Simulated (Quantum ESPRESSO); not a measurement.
# Strain and the band edges of Na2S

Aim: how do the band edges of Na2S move and split under small strains?

Calculated with Quantum ESPRESSO 7.5; DFT PBEsol, scalar-relativistic, plane waves, PseudoDojo norm-conserving pseudopotentials.

This is a report of a sequence of runs, with most program output left out.

The database entry behind the starting cell differs from later determinations by our own check (about 0.15 % long), so it need not match the best structure at ambient conditions.

## Step 1: Starting point

It takes space group Fm-3m (No. 225, cubic). Conventional cell: a = 6.547 Å, b = 6.547 Å, c = 6.547 Å, α = 90.00°, β = 90.00°, γ = 90.00°. Nearest to Na lie 4 S at 2.83 Å. Nearest to S lie 8 Na at 2.83 Å. Farther neighbours and most contacts between anions are not listed.

## Step 2: Ground state

The self-consistent density of the unstrained cell, on which its band runs build.

The input, scf.in:

```
&control
   calculation = 'scf'
   prefix = 'x'
   outdir = './tmp'
   pseudo_dir = './pseudo'
   tprnfor = .true.
   tstress = .true.
/
&system
   ibrav = 0
   nat = 3
   ntyp = 2
   ecutwfc = 88.0
   occupations = 'fixed'
   nbnd = 14
/
&electrons
   conv_thr = 1.0d-12
   mixing_beta = 0.7
   electron_maxstep = 100
/
ATOMIC_SPECIES
 Na     22.9898  Na.upf
 S      32.0600  S.upf
CELL_PARAMETERS angstrom
     0.000000000    3.273500000    3.273500000
     3.273500000    0.000000000    3.273500000
     3.273500000    3.273500000    0.000000000
ATOMIC_POSITIONS crystal
 Na     0.250000000   0.250000000   0.250000000
 Na     0.750000000   0.750000000   0.750000000
 S      0.000000000   0.000000000   0.000000000
K_POINTS automatic
 8 8 8 0 0 0
```

Started as:

```sh
$ OMP_NUM_THREADS=1 mpirun -n 4 pw.x -nk 4 -in scf.in > scf.out
```

Wall time 20 s (4 MPI ranks of Intel Xeon Platinum 8559C (Emerald Rapids), shared host); peak memory 0.11 GiB.

This step gave:

```yaml
free_energy: -2786.4181 eV
energy_per_atom: -928.8060 eV
volume_per_atom: 23.39 Å³
pressure: -0.5660 GPa
gap_on_the_ground_state_mesh: 2.358 eV
```

At this level the gap is 2.36 eV on the k-mesh of the self-consistent run, which can miss the band edges.

## Step 3: Curvature at the band edges

Central differences along 13 directions give the curvature at each extremum. Two step lengths are used, which the caption names.

The input, bands.in:

```
&control
  verbosity = 'high'
   calculation = 'bands'
   prefix = 'x'
   outdir = './tmp'
   pseudo_dir = './pseudo'
/
&system
  nbnd = 21
   ibrav = 0
   nat = 3
   ntyp = 2
   ecutwfc = 88.0
   occupations = 'fixed'
/
&electrons
  diago_full_acc = .true.
  diago_thr_init = 1.0d-9
   conv_thr = 1.0d-12
   mixing_beta = 0.7
   electron_maxstep = 100
/
ATOMIC_SPECIES
 Na     22.9898  Na.upf
 S      32.0600  S.upf
CELL_PARAMETERS angstrom
     0.000000000    3.273500000    3.273500000
     3.273500000    0.000000000    3.273500000
     3.273500000    3.273500000    0.000000000
ATOMIC_POSITIONS crystal
 Na     0.250000000   0.250000000   0.250000000
 Na     0.750000000   0.750000000   0.750000000
 S      0.000000000   0.000000000   0.000000000
K_POINTS crystal
 106
   0.000000000  0.000000000  0.000000000 1
   0.000000000  0.004167950  0.004167950 1
   0.004167950  0.000000000  0.004167950 1
   0.004167950  0.004167950  0.000000000 1
   0.002947185  0.002947185  0.005894371 1
  -0.002947185  0.002947185  0.000000000 1
   0.002947185  0.005894371  0.002947185 1
  -0.002947185  0.000000000  0.002947185 1
      [... 98 more points cut here ...]
```

Started as:

```sh
$ OMP_NUM_THREADS=1 mpirun -n 4 pw.x -nk 4 -in bands.in > bands.out
```

It took 23 s on 4 MPI ranks; peak memory 0.08 GiB; 91 s of CPU time.

This step gave:

```
gap                             : 2.358 eV
least direct gap at the extrema : 2.358 eV
```

Principal masses from central differences at 0.008 and 0.03 1/Å; none where several bands meet, where no mass tensor could be fitted or where the gap at the point is too small for a parabola; 0.04 and 0.08 1/Å away from Γ, extrapolated to zero step, since the plane-wave count jumps with k. Band extrema:

```
      band  point  k1  k2  k3  valleys in the zone  degeneracy  E - E_VBM (eV)  direct gap there (eV)  m1 (m_e)  m2 (m_e)  m3 (m_e)  DOS mass of one valley (m_e)  conductivity mass (m_e)  non-parabolicity (1/eV)
conduction      Γ   0   0   0                    1           1           2.358                  2.358     0.278     0.278     0.278                         0.278                    0.278                        -
   valence      Γ   0   0   0                    1           3               0                  2.358         -         -         -                             -                        -                        -
```

The refined gap is 2.358 eV, within a few meV of the value on the ground-state mesh. The valence top is threefold here, which spin–orbit coupling would split.

## Step 4: Ground state of the strained cell: uniform, +1 %

Uniform scaling of the cell gives the volume potentials and the stiffness against it.

The cell differs from the one that the last finished run ended in (a 4.629 → 4.676 Å, b 4.629 → 4.676 Å, c 4.629 → 4.676 Å).

scf.in: that of step 2 with these lines changed.

```diff
@@ -17,3 +17,3 @@
 &electrons
-   conv_thr = 1.0d-12
+   conv_thr = 1.0d-10
    mixing_beta = 0.7
@@ -25,5 +25,5 @@
 CELL_PARAMETERS angstrom
-     0.000000000    3.273500000    3.273500000
-     3.273500000    0.000000000    3.273500000
-     3.273500000    3.273500000    0.000000000
+     0.000000000    3.306235000    3.306235000
+     3.306235000    0.000000000    3.306235000
+     3.306235000    3.306235000    0.000000000
 ATOMIC_POSITIONS crystal
@@ -33,2 +33,2 @@
 K_POINTS automatic
- 8 8 8 0 0 0
+ 6 6 6 0 0 0
```

Started as:

```sh
$ OMP_NUM_THREADS=1 mpirun -n 4 pw.x -nk 4 -in scf.in > scf.out
```

Wall time 12 s (4 MPI ranks); peak memory 0.26 GiB; 47 s of CPU time.

The run ends at a pressure of -1.32 GPa.

## Step 5: Strained cell: uniform, +1 %

The levels at the band extrema in this cell.

The input, bands.in:

```
&control
  verbosity = 'high'
   calculation = 'bands'
   prefix = 'x'
   outdir = './tmp'
   pseudo_dir = './pseudo'
/
&system
  nbnd = 20
   ibrav = 0
   nat = 3
   ntyp = 2
   ecutwfc = 88.0
   occupations = 'fixed'
/
&electrons
  diago_full_acc = .true.
  diago_thr_init = 1.0d-9
   conv_thr = 1.0d-10
   mixing_beta = 0.7
   electron_maxstep = 100
/
ATOMIC_SPECIES
 Na     22.9898  Na.upf
 S      32.0600  S.upf
CELL_PARAMETERS angstrom
     0.000000000    3.306235000    3.306235000
     3.306235000    0.000000000    3.306235000
     3.306235000    3.306235000    0.000000000
ATOMIC_POSITIONS crystal
 Na     0.250000000   0.250000000   0.250000000
 Na     0.750000000   0.750000000   0.750000000
 S      0.000000000   0.000000000   0.000000000
K_POINTS crystal
 2
   0.000000000  0.000000000  0.000000000 1
   0.000000000  0.000000000  0.000000000 1
```

Started as:

```sh
$ OMP_NUM_THREADS=1 mpirun -n 4 pw.x -nk 4 -in bands.in > bands.out
```

The job ended after 2.8 s (4 MPI ranks; peak memory 0.26 GiB).

From the highest filled level of the list; bands 1 to 12 are filled. Levels at the listed points:

```
k1  k2  k3  band 10 (eV)  band 11 (eV)  band 12 (eV)  band 13 (eV)  band 14 (eV)  band 15 (eV)
 0   0   0             0             0             0         2.266         7.533         7.533
 0   0   0             0             0             0         2.266         7.533         7.533
```

## Step 6: Ground state of the strained cell: uniform, -1 %

The opposite sign, so that central differences cancel the even orders.

The cell differs from the one that the last finished run ended in (a 4.676 → 4.583 Å, b 4.676 → 4.583 Å, c 4.676 → 4.583 Å).

scf.in: that of step 4 with these lines changed.

```diff
@@ -25,5 +25,5 @@
 CELL_PARAMETERS angstrom
-     0.000000000    3.306235000    3.306235000
-     3.306235000    0.000000000    3.306235000
-     3.306235000    3.306235000    0.000000000
+     0.000000000    3.240765000    3.240765000
+     3.240765000    0.000000000    3.240765000
+     3.240765000    3.240765000    0.000000000
 ATOMIC_POSITIONS crystal
```

Started as:

```sh
$ OMP_NUM_THREADS=1 mpirun -n 4 pw.x -nk 4 -in scf.in > scf.out
```

It took 10 s on 4 MPI ranks; peak memory 0.26 GiB; 41 s of CPU time.

The run ends at a pressure of 0.30 GPa.

## Step 7: Strained cell: uniform, -1 %

bands.in: that of step 5 with these lines changed.

```diff
@@ -26,5 +26,5 @@
 CELL_PARAMETERS angstrom
-     0.000000000    3.306235000    3.306235000
-     3.306235000    0.000000000    3.306235000
-     3.306235000    3.306235000    0.000000000
+     0.000000000    3.240765000    3.240765000
+     3.240765000    0.000000000    3.240765000
+     3.240765000    3.240765000    0.000000000
 ATOMIC_POSITIONS crystal
```

Started as:

```sh
$ OMP_NUM_THREADS=1 mpirun -n 4 pw.x -nk 4 -in bands.in > bands.out
```

Wall time 2.2 s (4 MPI ranks); peak memory 0.26 GiB.

From the highest filled level of the list; bands 1 to 12 are filled. Levels at the listed points:

```
k1  k2  k3  band 10 (eV)  band 11 (eV)  band 12 (eV)  band 13 (eV)  band 14 (eV)  band 15 (eV)
 0   0   0             0             0             0         2.454         7.733         7.733
 0   0   0             0             0             0         2.454         7.733         7.733
```

## Step 8: Ground state of the strained cell: along z, +1 %

A stretch along z lowers the symmetry: it can split degenerate edges and shift valleys on the z axis against those on x and y.

The cell differs from the one that the last finished run ended in (a 4.583 → 4.653 Å, b 4.583 → 4.653 Å, c 4.583 → 4.629 Å, γ 60.0 → 59.7°).

scf.in: that of step 6 with these lines changed.

```diff
@@ -25,5 +25,5 @@
 CELL_PARAMETERS angstrom
-     0.000000000    3.240765000    3.240765000
-     3.240765000    0.000000000    3.240765000
-     3.240765000    3.240765000    0.000000000
+     0.000000000    3.273500000    3.306235000
+     3.273500000    0.000000000    3.306235000
+     3.273500000    3.273500000    0.000000000
 ATOMIC_POSITIONS crystal
```

Started as:

```sh
$ OMP_NUM_THREADS=1 mpirun -n 4 pw.x -nk 4 -in scf.in > scf.out
```

The job ended after 16 s (4 MPI ranks; peak memory 0.26 GiB; 62 s of CPU time).

The run ends at a pressure of -0.83 GPa.

## Step 9: Strained cell: along z, +1 %

bands.in: that of step 7 with these lines changed.

```diff
@@ -26,5 +26,5 @@
 CELL_PARAMETERS angstrom
-     0.000000000    3.240765000    3.240765000
-     3.240765000    0.000000000    3.240765000
-     3.240765000    3.240765000    0.000000000
+     0.000000000    3.273500000    3.306235000
+     3.273500000    0.000000000    3.306235000
+     3.273500000    3.273500000    0.000000000
 ATOMIC_POSITIONS crystal
```

Started as:

```sh
$ OMP_NUM_THREADS=1 mpirun -n 4 pw.x -nk 4 -in bands.in > bands.out
```

It took 1.9 s on 4 MPI ranks; peak memory 0.26 GiB; 6.6 s of CPU time.

From the highest filled level of the list; bands 1 to 12 are filled. Levels at the listed points:

```
k1  k2  k3  band 10 (eV)  band 11 (eV)  band 12 (eV)  band 13 (eV)  band 14 (eV)  band 15 (eV)
 0   0   0       -0.0181             0             0          2.32         7.592         7.592
 0   0   0       -0.0181             0             0          2.32         7.592         7.592
```

## Step 10: Ground state of the strained cell: along z, -1 %

The same strain reversed: the difference of the two runs gives the linear term.

The cell differs from the one that the last finished run ended in (a 4.653 → 4.606 Å, b 4.653 → 4.606 Å, α 60.2 → 59.8°, β 60.2 → 59.8°, γ 59.7 → 60.3°).

scf.in: that of step 8 with these lines changed.

```diff
@@ -25,4 +25,4 @@
 CELL_PARAMETERS angstrom
-     0.000000000    3.273500000    3.306235000
-     3.273500000    0.000000000    3.306235000
+     0.000000000    3.273500000    3.240765000
+     3.273500000    0.000000000    3.240765000
      3.273500000    3.273500000    0.000000000
```

Started as:

```sh
$ OMP_NUM_THREADS=1 mpirun -n 4 pw.x -nk 4 -in scf.in > scf.out
```

It took 14 s on 4 MPI ranks; peak memory 0.26 GiB; 57 s of CPU time.

The run ends at a pressure of -0.29 GPa.

## Step 11: Strained cell: along z, -1 %

bands.in: that of step 9 with these lines changed.

```diff
@@ -26,4 +26,4 @@
 CELL_PARAMETERS angstrom
-     0.000000000    3.273500000    3.306235000
-     3.273500000    0.000000000    3.306235000
+     0.000000000    3.273500000    3.240765000
+     3.273500000    0.000000000    3.240765000
      3.273500000    3.273500000    0.000000000
```

Started as:

```sh
$ OMP_NUM_THREADS=1 mpirun -n 4 pw.x -nk 4 -in bands.in > bands.out
```

Run time: 2.6 s. Hardware: 4 MPI ranks; peak memory 0.26 GiB.

From the highest filled level of the list; bands 1 to 12 are filled. Levels at the listed points:

```
k1  k2  k3  band 10 (eV)  band 11 (eV)  band 12 (eV)  band 13 (eV)  band 14 (eV)  band 15 (eV)
 0   0   0       -0.0178       -0.0178             0         2.377         7.652         7.654
 0   0   0       -0.0178       -0.0178             0         2.377         7.652         7.654
```

## Step 12: Ground state of the strained cell: shear along [111], +1 %

A shear along [111] gives the trigonal potential and C44. The ions follow it, since the sublattices can shift against each other.

The cell differs from the one that the last finished run ended in (a 4.606 → 4.676 Å, b 4.606 → 4.676 Å, c 4.629 → 4.676 Å, α 59.8 → 58.7°, β 59.8 → 58.7°, γ 60.3 → 58.7°).

The input, relax.in:

```
&control
   calculation = 'relax'
   prefix = 'x'
   outdir = './tmp'
   pseudo_dir = './pseudo'
   tprnfor = .true.
   tstress = .true.
   forc_conv_thr = 1.5d-04
   etot_conv_thr = 1.0d-06
   nstep = 40
/
&system
   ibrav = 0
   nat = 3
   ntyp = 2
   ecutwfc = 88.0
   occupations = 'fixed'
   nbnd = 14
/
&electrons
   conv_thr = 1.0d-10
   mixing_beta = 0.7
   electron_maxstep = 100
/
&ions
/
ATOMIC_SPECIES
 Na     22.9898  Na.upf
 S      32.0600  S.upf
CELL_PARAMETERS angstrom
     0.065470000    3.306235000    3.306235000
     3.306235000    0.065470000    3.306235000
     3.306235000    3.306235000    0.065470000
ATOMIC_POSITIONS crystal
 Na     0.250000000   0.250000000   0.250000000
 Na     0.750000000   0.750000000   0.750000000
 S      0.000000000   0.000000000   0.000000000
K_POINTS automatic
 6 6 6 0 0 0
```

Started as:

```sh
$ OMP_NUM_THREADS=1 mpirun -n 4 pw.x -nk 4 -in relax.in > relax.out
```

The job ended after 69 s (4 MPI ranks; peak memory 0.26 GiB).

## Step 13: Strained cell: shear along [111], +1 %

bands.in: that of step 11 with these lines changed.

```diff
@@ -26,8 +26,8 @@
 CELL_PARAMETERS angstrom
-     0.000000000    3.273500000    3.240765000
-     3.273500000    0.000000000    3.240765000
-     3.273500000    3.273500000    0.000000000
+     0.065470000    3.306235000    3.306235000
+     3.306235000    0.065470000    3.306235000
+     3.306235000    3.306235000    0.065470000
 ATOMIC_POSITIONS crystal
- Na     0.250000000   0.250000000   0.250000000
- Na     0.750000000   0.750000000   0.750000000
+ Na     0.248866823   0.248866823   0.248866823
+ Na     0.751133177   0.751133177   0.751133177
  S      0.000000000   0.000000000   0.000000000
```

Started as:

```sh
$ OMP_NUM_THREADS=1 mpirun -n 4 pw.x -nk 4 -in bands.in > bands.out
```

Run time: 2.7 s. Hardware: 4 MPI ranks; peak memory 0.26 GiB; 9.8 s of CPU time.

From the highest filled level of the list; bands 1 to 12 are filled. Levels at the listed points:

```
k1  k2  k3  band 10 (eV)  band 11 (eV)  band 12 (eV)  band 13 (eV)  band 14 (eV)  band 15 (eV)
 0   0   0       -0.0774             0             0         2.327         7.388         7.721
 0   0   0       -0.0774             0             0         2.327         7.388         7.721
```

[end of part 1 of 2]

[Launcher and loader lines and one remark on files are left out of these logs.]

[Logs are printed without paths, hosts, clocks, repeated set-up lines and the standing remarks that a program may print on its own settings, such as how far it seeks lower states.]

[Hosts, paths, dates, database ids (printed as entryN), source tags and the programs' standing remarks are cut or masked in the printed files.]
